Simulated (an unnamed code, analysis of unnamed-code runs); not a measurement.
# V_Br in LiBr (Fm-3m), charge 0, part 2 of 2

Aim: the structure, spin and electronic states of V_Br in LiBr (Fm-3m) with charge 0. The model is a cell of 54 host atoms with 1 Br taken out.

unnamed code; plane-wave PAW DFT, LDA; relaxation and single points of a defect supercell.

So far: The structure; Relaxing the atoms, LDA.

### 3. Single point on the relaxed structure

Level of this step: plane-wave PAW DFT, LDA; single point of a neutral defect supercell on the structure relaxed with LDA (unnamed code).

The relaxed structure is kept and the sampling changed to a 2×2×2 shifted mesh. This run also reports how far each state near the gap is spread, and the spin density at the nuclei.

The sampling is now a 2×2×2 shifted mesh.

The input, q0_M1.point/input.yaml:

```yaml
crystal:
  checkpoint: "../q0_M1.relax_smeared.run"
  host: checkpoint
basis:
  ecutwfc: 420
  xc_grid: 2
hamiltonian:
  xc: lda
kpoints:
  mp_grid: { grid: [2, 2, 2], shift: [0.5, 0.5, 0.5] }
magnetization:
  spin_polarized: true
  initial_magnetization: 1
  spin_locking: { lock_magnetization: hard }
scf:
  occupations: { method: fermi_dirac, width: 0.01 }
  max_iter: 60
output:
  forces: true
  eigenvalues: true
  charged_corrections:
    epsilon: 3.56
    static_epsilon: 12.63
    defect_position: [0.5, 0.5, 0.5]
  eigenstates: { localisation: true }
  populations: true
  efg: {}
  band_densities: [{ bands: [v1, v1] }, { bands: [c1, c1] }]
  write_density: true
  write_potential: true
  volumetric_format: npy
  elf: true
checkpoint:
  write: "../q0_M1.point.run"
  compress: false
  write_wavefunctions: false
  write_every: 100000
```

The run is started by

```sh
$ dft run input.yaml --threads 4 --pin off --max-ram 7536MiB --backend cpu --events-out ev --progress --plain --runs-dir out
```

Numbers of over 12 decimals in the logs are rounded to 6 here.

The log of the run:

```text
[...]
crystal.checkpoint: the structure is that of <dir>, a `relax` run, at its step 4: its result, under lda at a charge of 0 e; 53 atoms read, 0 with a starting moment; no density is read with it (checkpoint.read); crystal.structure_sha256 for this input is
[...]
Crystal: 53 atoms, lattice volume = 1010.775 Å³
Basis set: ecut = 420 eV, 19795 PW (Γ), exchange–correlation on 160×160×160 points (8 copies of the dense FFT grid, shifted against one another)
Bands: 185, of which v1, the nominal top of the filled ones, is band 132 counted from 1 (131 counted from 0)
Symmetry: 1 space group operations
[...]
k-points: 4 of 8 (time reversal used)
[...]
Starting moments: Σ|m| = 1 μB on 53 of 53 sites
[...]
SCF iter   8: F=-75566.249762 eV  HF=-75566.249762 eV  |F-HF|=1.30e-8  |Δ(HF+E_count)|=   2.13e-7  Δρ=8.42e-7 (↑7.84e-7 ↓8.42e-7)  dr2=5.34e-8  dr2_m=1.82e-10  M=1.000 μB ∫|m|=1.005 μB  ethr=3.80e-11  ⟨swp⟩=24.2  Hψ=15579  notcnv=0
SCF 1 converged in 8 iterations: F = -75566.249762 eV  dr2 = 5.34e-8
[...]
SCF converged after 8 iterations
Stability checked in part: among states of this total moment the steps that led to this state did not find it unstable. No probe was made; neither looks for a lower state of another moment (fixed_total_moment; see scf.lower_state_search)
Magnetization: 1.0000 μB (132.0000 up, 131.0000 down)
Absolute magnetization: 1.0045 μB (∫|ρ↑−ρ↓|, with the PAW one-centre terms)
[...]
Per-site moments (μB) at R_I (Å): [(0.000295234, 1.094517), (0.000261856, 1.094071), (0.00138625, 1.094111), [... 50 left out ...]
Free energy (F): -75566.249762 eV
[...]
Internal energy: -75566.249762 eV  (E = F + TS)
E sigma→0 (E₀):  -75566.249762 eV
Fermi energy:    6.598180 (↑ 7.181790, ↓ 4.647145) eV
[...]
--- Forces (eV/Å), atoms counted from 1 ---
  atom   1  Li    -0.00351511     0.00051879    -0.00334840
  atom   2  Br    -0.00358031    -0.00372252     0.00089916
  [... 13 atoms left out ...]
  atom  16  Br     0.02061268    -0.01179050    -0.00256159
  [... 11 atoms left out ...]
  atom  28  Li    -0.00100985     0.00039264     0.06725783
  atom  29  Br     0.01709466     0.01615845     0.00001075
  [... 1 atom left out ...]
  atom  31  Br    -0.00384531    -0.01350931     0.01567514
  atom  32  Li     0.00285206     0.06775148    -0.00183921
  atom  33  Br     0.01514459    -0.00259533     0.01889227
  atom  34  Li    -0.06852335    -0.00131234     0.00096212
  [... 9 atoms left out ...]
  atom  44  Li     0.06622632     0.00330340     0.00299833
  [... 1 atom left out ...]
  atom  46  Li     0.00443643    -0.06803699     0.00305059
  [... 3 atoms left out ...]
  atom  50  Li     0.00208787     0.00310033    -0.06727612
  [... 3 atoms left out ...]
  max |Σ_I F_I| component: 3.62e-7 eV/Å
--- PAW observables at the nuclei: V_zz in 10²¹ V/m², potentials from the cell's mean, atoms counted from 1 ---
  [... 30 lines on atoms farther from the defect left out ...]
  atom  16  Br V_zz =    +1.100960   η = 0.1462   by run symmetry: allowed
            electrostatic potential = -4906.322490 V   contact ρ = 291860.107711 e/Å³   contact ρ_s (e/Å³): all electrons +0.445390, valence +0.432479
  [... 22 lines on atoms farther from the defect left out ...]
  atom  28  Li V_zz =    +0.010413   η = 0.0212   by run symmetry: allowed
[...]
atom  29  Br V_zz =    +1.205234   η = 0.0477   by run symmetry: allowed
[...]
atom  31  Br V_zz =    +1.143708   η = 0.0713   by run symmetry: allowed
[...]
atom  32  Li V_zz =    +0.010601   η = 0.0576   by run symmetry: allowed
[...]
atom  33  Br V_zz =    +1.203251   η = 0.0394   by run symmetry: allowed
[...]
atom  34  Li V_zz =    +0.010650   η = 0.1304   by run symmetry: allowed
[...]
atom  44  Li V_zz =    +0.010037   η = 0.0716   by run symmetry: allowed
[...]
atom  46  Li V_zz =    +0.010616   η = 0.0322   by run symmetry: allowed
[...]
atom  50  Li V_zz =    +0.010901   η = 0.0196   by run symmetry: allowed
[...]
--- Band table (eV; the first three rows and the last of 8) ---
[...]
[... further k-points left out ...]
--- Löwdin populations: 53 sites ---
  site symbol       q [e]    m [muB]
     0     Li      2.3920     0.0030
     1     Br      7.5320     0.0002
  [... 13 atoms left out ...]
    15     Br      7.5347     0.0115
  [... 11 atoms left out ...]
    27     Li      2.4323     0.0869
    28     Br      7.5347     0.0113
  [... 1 atom left out ...]
    30     Br      7.5349     0.0115
    31     Li      2.4320     0.0864
    32     Br      7.5347     0.0113
    33     Li      2.4316     0.0859
  [... 9 atoms left out ...]
    43     Li      2.4325     0.0872
  [... 1 atom left out ...]
    45     Li      2.4317     0.0861
  [... 3 atoms left out ...]
    49     Li      2.4317     0.0861
  [... 3 atoms left out ...]
  spilling = 0.008781 (of n_electrons = 263.000000)
--- Band densities, each state counted as filled ---
  window                                       electrons  max residual (eV)  cut levels
  bands: [v1, v1]                    1.000000 + 1.000000             3.8e-4           0
  bands: [c1, c1]                    1.000000 + 1.000000             3.3e-4           0
```

Wall time 97 s (4 threads of Intel Xeon Platinum 8259CL at 2.50GHz (Skylake/Cascade Lake), shared host); peak memory 4 GiB; 6.2 min of CPU time.

Under LDA at a 2×2×2 shifted mesh the largest force component on this structure is 0.07 eV/Å.

States next to the filling edge at the first k-point, on the run's own zero (eigenstates.tsv). The participation number counts the atoms that a state is spread over, of 53; bands count from 0.

```tsv
spin	band	energy (eV)	occupation	participation	largest share on	share
down	125	2.254	1.00	21.9	Br35	0.08
down	126	2.302	1.00	27.6	Br12	0.05
down	127	2.333	1.00	26.8	Br2	0.05
down	128	2.333	1.00	26.8	Br2	0.05
down	129	2.460	1.00	27.8	Br18	0.05
down	130	2.461	1.00	27.8	Br41	0.05
down	131	6.818	0.00	12.9	Li44	0.11
down	132	7.998	0.00	46.9	Li1	0.03
down	133	8.171	0.00	51.3	Li17	0.02
down	134	8.432	0.00	48.4	Li34	0.03
down	135	8.526	0.00	50.8	Li1	0.03
up	126	2.297	1.00	27.7	Br12	0.05
up	127	2.328	1.00	26.9	Br2	0.05
up	128	2.328	1.00	26.9	Br14	0.05
up	129	2.457	1.00	27.6	Br18	0.05
up	130	2.457	1.00	27.5	Br41	0.05
up	131	6.130	1.00	11.3	Li44	0.12
up	132	7.985	0.00	47.2	Li1	0.03
up	133	8.144	0.00	51.5	Li17	0.03
up	134	8.334	0.00	41.5	Li34	0.04
up	135	8.515	0.00	50.9	Li1	0.03
up	136	8.516	0.00	50.9	Li1	0.03
```

Under LDA at the first k-point of a 2×2×2 shifted mesh, the highest filled state is spin up, spread over 11 of 53 atoms, and the lowest empty one, 0.69 eV above it, is spin down, spread over 13 of 53 atoms.

Löwdin populations of the atoms near the centre, and their excess over far atoms of the same element, which can also hold differences between inequivalent host sites (the log counts sites from 0):

```tsv
atom	distance from the centre (Å)	electrons	excess
Li32	2.66	2.432	0.042
Li34	2.66	2.432	0.042
Li50	2.66	2.432	0.042
Li28	2.66	2.432	0.042
Li44	2.66	2.433	0.043
Li46	2.66	2.432	0.042
Br16	3.73	7.535	0.001
Br33	3.73	7.535	0.001
```

The atoms' spheres hold 0.24 of the 1 μB, none over 0.03 μB.

Isotropic hyperfine couplings from the contact spin densities (Fermi contact term with core polarisation, no dipolar part), the largest:

```tsv
atom	isotope	distance from the centre (Å)	contact spin density (e/Å³)	A (MHz)
Br26	79Br	3.74	0.479	79.8
Br22	79Br	3.74	0.478	79.7
Br10	79Br	3.74	0.477	79.4
Br33	79Br	3.73	0.475	79.2
Br45	79Br	3.74	0.475	79.1
Br29	79Br	3.73	0.474	79.0
Br24	79Br	3.74	0.446	74.2
Br16	79Br	3.73	0.445	74.2
Br43	79Br	3.74	0.445	74.1
Br39	79Br	3.74	0.444	74.0
```

Spin density in the ac plane at fractional y = 0.500, through the centre, with atoms of Br within 0.45 Å of it.

Values in units of 1e-2 e/Å³, 13 rows by 16 columns, each cell a mean:
```
0.2 0.2 0.1 0.0 0.0 0.0 0.0 0.2 0.2 0.1 0.0 0.0 0.0 0.0 0.0 0.1
0.1 0.2 0.1 0.1 0.0 0.0 0.0 0.1 0.2 0.1 0.0 0.0 0.0 0.0 0.0 0.0
0.0 0.0 0.1 0.3 0.1 0.0 0.1 0.2 0.2 0.1 0.0 0.0 0.0 0.0 0.0 0.0
0.0 0.0 0.0 0.1 0.2 0.5 0.7 0.5 0.2 0.1 0.0 0.0 0.0 0.0 0.0 0.0
0.0 0.0 0.0 0.1 0.5 1.3 1.8 1.8 1.3 0.5 0.1 0.0 0.0 0.0 0.0 0.0
0.1 0.1 0.1 0.1 0.5 1.5 2.5 2.9 2.7 1.8 0.7 0.1 0.2 0.0 0.1 0.1
0.2 0.3 0.1 0.2 0.2 1.1 2.3 3.1 3.2 2.7 1.6 0.4 0.2 0.1 0.2 0.2
0.1 0.1 0.0 0.1 0.1 0.3 1.2 2.2 2.8 2.6 1.9 0.8 0.1 0.1 0.0 0.1
0.0 0.0 0.0 0.0 0.0 0.0 0.2 0.8 1.4 1.6 1.3 0.6 0.1 0.0 0.0 0.0
0.0 0.0 0.0 0.0 0.0 0.0 0.0 0.1 0.2 0.4 0.4 0.2 0.1 0.1 0.0 0.0
0.0 0.0 0.0 0.0 0.0 0.0 0.0 0.1 0.2 0.1 0.0 0.0 0.2 0.1 0.0 0.0
0.0 0.0 0.0 0.0 0.0 0.0 0.1 0.2 0.2 0.0 0.0 0.0 0.0 0.1 0.3 0.2
0.1 0.1 0.0 0.0 0.0 0.0 0.1 0.2 0.2 0.1 0.0 0.0 0.0 0.0 0.1 0.2
```
Columns run along a (11.3 Å), rows up along c (11.3 Å). Atoms in or near the plane, at fractional coordinates: Br at (0.17, 0.17), Br at (0.17, 0.50), Br at (0.17, 0.83), Br at (0.50, 0.17), Br at (0.50, 0.83), Br at (0.83, 0.17), Br at (0.83, 0.50), Br at (0.83, 0.83).

Valence density in the ac plane at fractional y = 0.500, through the centre, with atoms of Br within 0.45 Å of it. It is the smooth field of the valence electrons, not physical close to the nuclei.

Values in e/Å³, 13 rows by 16 columns, each cell a mean:
```
0.1 0.3 0.3 0.1 0.0 0.1 0.3 0.4 0.2 0.1 0.1 0.2 0.4 0.3 0.1 0.0
0.2 0.8 0.9 0.7 0.2 0.1 0.6 1.0 0.8 0.3 0.1 0.3 1.0 0.8 0.6 0.1
0.1 0.4 0.8 1.0 0.5 0.1 0.2 0.8 0.8 0.8 0.1 0.1 0.7 0.8 1.0 0.3
0.1 0.1 0.3 0.5 0.3 0.1 0.0 0.2 0.5 0.4 0.1 0.0 0.1 0.4 0.5 0.2
0.1 0.2 0.2 0.1 0.1 0.0 0.0 0.0 0.0 0.1 0.1 0.1 0.2 0.1 0.1 0.1
0.2 0.8 0.9 0.5 0.1 0.0 0.0 0.0 0.0 0.0 0.1 0.3 0.9 0.8 0.3 0.1
0.1 0.6 0.7 0.9 0.5 0.1 0.0 0.0 0.0 0.0 0.0 0.2 0.9 0.6 0.9 0.2
0.1 0.1 0.5 0.8 0.5 0.1 0.0 0.0 0.0 0.0 0.0 0.0 0.2 0.7 0.7 0.3
0.1 0.1 0.1 0.1 0.1 0.1 0.1 0.1 0.0 0.0 0.0 0.1 0.1 0.1 0.1 0.1
0.2 0.6 0.7 0.3 0.1 0.1 0.4 0.7 0.4 0.1 0.1 0.3 0.7 0.6 0.2 0.1
0.1 0.8 0.7 0.9 0.3 0.1 0.5 0.9 0.8 0.6 0.1 0.3 1.0 0.6 0.8 0.2
0.1 0.2 0.8 1.0 0.5 0.1 0.1 0.6 0.9 0.8 0.2 0.1 0.4 0.9 0.9 0.3
0.1 0.1 0.1 0.2 0.2 0.1 0.1 0.1 0.2 0.2 0.1 0.1 0.1 0.2 0.2 0.1
```
Columns run along a (11.3 Å), rows up along c (11.3 Å). Atoms in or near the plane, at fractional coordinates: Br at (0.17, 0.17), Br at (0.17, 0.50), Br at (0.17, 0.83), Br at (0.50, 0.17), Br at (0.50, 0.83), Br at (0.83, 0.17), Br at (0.83, 0.50), Br at (0.83, 0.83).

ELF in the ac plane at fractional y = 0.500, through the centre, with atoms of Br within 0.45 Å of it. It is the smooth field of the valence electrons, not physical close to the nuclei.

Ten even steps from '0' (0.02) to '9' (0.98), each cell a mean:
```
13565310000246642100002566420000
36888864101478887520025888875200
27885688510478756873016886578620
15871027841268500487303783016861
02686115872037841278511587304884
10268878874104787788630157878886
10014678874101367887520013578874
00110124443111123454200110123431
13565310011234442110002566420000
36888864101368887420025888874200
27885588621369999862136886578620
15871027852258999996225883016861
02686215874236999998422687304874
10268878875112689998521257878885
10013678763100246776410013578874
00110124421011222232212211123431
13665310000246664210124666420000
36888864101478888631026888875200
37885588510478646874016885478620
15871027841268500487303783016861
02686116872037851278611587314874
10268878874103788788630157878885
10014678763000246787520003578764
00110124421001101343200111123431
```
Columns run along a (11.3 Å), rows up along c (11.3 Å). Atoms in or near the plane, at fractional coordinates: Br at (0.17, 0.17), Br at (0.17, 0.50), Br at (0.17, 0.83), Br at (0.50, 0.17), Br at (0.50, 0.83), Br at (0.83, 0.17), Br at (0.83, 0.50), Br at (0.83, 0.83).

From the caveats of place-levels on the LDA run of this state at a 2×2×2 shifted mesh, each cut to its opening words:

- charge 0 (1 μB): its alignment with the host at atomic sites is doubtful: the cell is too small to show whether the defect's potential has decayed: take a larger one

### 4. What came out

```json
{"charge": "0", "total moment": "1.00 μB, locked in the input", "energy gained in the first finished relaxation of this state as set up": "0.15 eV, from the randomly displaced start", "largest displacement from the ideal sites": "0.02 Å", "atoms nearest to the centre": "Li 2.66, Li 2.66, Li 2.66, Li 2.66, Li 2.66, Li 2.66 Å", "highest filled state at the first k-point": "spin up, spread over 11 of 53 atoms", "lowest empty state at the first k-point": "0.69 eV above it, spin down, spread over 13 of 53 atoms", "largest contact hyperfine coupling": "80 MHz (79Br, Br26)"}
```

What this shows: At charge 0 the cell relaxes by 0.15 eV from its start (a figure that depends in part on that start) in its first finished relaxation; after the last one (LDA) atoms stand up to 0.02 Å from the ideal sites; at the first k-point the highest filled state is spread over 11 of 53 atoms and the lowest empty one lies 0.69 eV above it. place-levels (LDA) holds charge 0 at 1 μB, and puts (+1/0) at 3.88 eV above the valence top, with a gap of 5.14 eV. The energy fell by 0.152 eV from the randomly displaced start; against the sites as typed, Br16 ends farthest off, by 0.02 Å, once the mean shift is taken out. Limits: LDA makes the gap too small and tends to spread out bound carriers.

[Logs are printed without paths, hosts, clocks, repeated set-up lines and the standing remarks that a program may print on its own settings, such as how far it seeks lower states.]

[Hosts, paths, dates, database ids (printed as entryN), source tags and the programs' standing remarks are cut or masked in the printed files.]

[A defect's name tells the site on which it was built; relaxed atoms can leave that site.]

[For some hosts the program warned that the k-mesh of the response run may be too coarse for force constants and the static dielectric constant; such warnings are not shown here.]
